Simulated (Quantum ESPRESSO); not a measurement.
The Fe K edge of atom 3 in CsFeO2 (Fd-3m), with 4 O at 1.86 Å (tetrahedral, site symmetry -43m), was computed in 2 ways: full core hole (charged cell) and no core hole. Program and functional: Quantum ESPRESSO XSpectra, LDA + U, Lorentzian half width 0.62 eV up to 4 eV, rising linearly to 1.75 eV at 25 eV (not a setting of the program: the run's 0.4 eV curve was folded afterwards with a further Lorentzian); cells of 8 atoms.

Each run is counted from its own lowest empty level or Fermi level and scaled to a mean of 1 over its first 20 eV. (XSpectra's own axis starts at xe0, in the gap; it has been shifted.)

```csv
E (eV),run 1,run 2
-2.0,0.08,0.07
-1.5,0.10,0.08
-1.0,0.13,0.09
-0.5,0.20,0.12
0.0,0.36,0.16
0.5,0.48,0.26
1.0,0.36,0.34
1.5,0.26,0.31
2.0,0.22,0.29
2.5,0.20,0.26
3.0,0.20,0.20
3.5,0.22,0.18
4.0,0.26,0.20
4.5,0.31,0.23
5.0,0.35,0.26
5.5,0.39,0.27
6.0,0.44,0.29
6.5,0.50,0.33
7.0,0.60,0.39
7.5,0.72,0.46
8.0,0.83,0.53
8.5,0.86,0.61
9.0,0.88,0.68
9.5,0.94,0.78
10.0,1.04,0.92
10.5,1.21,1.07
11.0,1.48,1.17
11.5,1.73,1.19
12.0,1.88,1.22
12.5,1.94,1.30
13.0,1.87,1.43
13.5,1.71,1.65
14.0,1.55,1.91
14.5,1.45,2.09
15.0,1.41,2.18
15.5,1.43,2.20
16.0,1.49,2.11
16.5,1.53,1.93
17.0,1.51,1.75
17.5,1.47,1.63
18.0,1.42,1.59
18.5,1.36,1.62
19.0,1.31,1.66
19.5,1.29,1.65
20.0,1.31,1.61
20.5,1.35,1.57
21.0,1.39,1.51
21.5,1.43,1.46
22.0,1.47,1.43
22.5,1.52,1.44
23.0,1.57,1.47
23.5,1.61,1.51
24.0,1.65,1.56
24.5,1.67,1.61
25.0,1.70,1.67
25.5,1.72,1.74
26.0,1.73,1.81
26.5,1.74,1.87
27.0,1.75,1.92
27.5,1.75,1.96
28.0,1.75,2.00
28.5,1.74,2.02
29.0,1.71,2.01
29.5,1.63,1.98
30.0,1.55,1.95
30.5,1.48,1.92
31.0,1.43,1.88
31.5,1.39,1.82
32.0,1.35,1.74
```

**Question.** Which run is which?

Run 1: no core hole (area from −2 to 6 eV 2.2, main maxima 0.5 eV (0.48), 12.5 eV (1.94), 16.5 eV (1.53) and 28.0 eV (1.75)). Run 2: full core hole (charged cell) (area from −2 to 6 eV 1.7, main maxima 1.1 eV (0.35), 15.4 eV (2.20), 19.1 eV (1.66) and 28.6 eV (2.02)). With each curve scaled to its own mean, the area from −2 to 6 eV with the hole is 1.7 against 2.2, and the centre of weight from −1 to 20 eV moves by +0.9 eV (first and strongest maxima below 20 eV: 0.5 eV (0.48), 12.5 eV (1.94) and 16.5 eV (1.53) without the hole, 1.1 eV (0.35), 15.4 eV (2.20) and 19.1 eV (1.66) with it): the weight at the onset falls. The hole also narrows the gap from 3.3 to 1.3 eV by pulling down the level that sets the zero, so features seem to sit higher above it.

Wall times in the study that this comes from, which may hold more runs than are used here (CsFeO2, 8 atoms, cutoff 52 Ry), all on 4 MPI ranks of Arm Neoverse V1, shared host:

| program | run | level | k-mesh | core hole | wall time |
| --- | --- | --- | --- | --- | --- |
| Quantum ESPRESSO's pw.x | SCF | LDA+U, spin-polarised | 6×6×6 | – | 4 min |
| Quantum ESPRESSO's xspectra.x | absorption spectrum | LDA+U | 4×4×4 | – | 2.6 min |
| Quantum ESPRESSO's pw.x | SCF | LDA+U, spin-polarised | 4×4×4 | FCH | 3.5 min |
| Quantum ESPRESSO's xspectra.x | absorption spectrum | LDA+U | 4×4×4 | FCH | 2.6 min |

Each time is that of one step. Some steps read the files of earlier runs, which need not all be listed here.

[Banner, clock and machine lines of the logs are left out without a mark of their own.]

[Logs are printed without paths, hosts, clocks, repeated set-up lines and the standing remarks that a program may print on its own settings, such as how far it seeks lower states.]

[Hosts, paths, dates, database ids (printed as entryN), source tags and the programs' standing remarks are cut or masked in the printed files.]

[Lists of maxima count a maximum above −3 eV only where it reaches 4 % of the highest in the window and stands out from its surroundings by 2 % of it (1.5 % where it reaches 55 %); shoulders and weaker maxima are passed over, and of the rest the first, up to two pre-edge ones and the few strongest are named.]

[This study's Quantum ESPRESSO runs used version 7.5.]
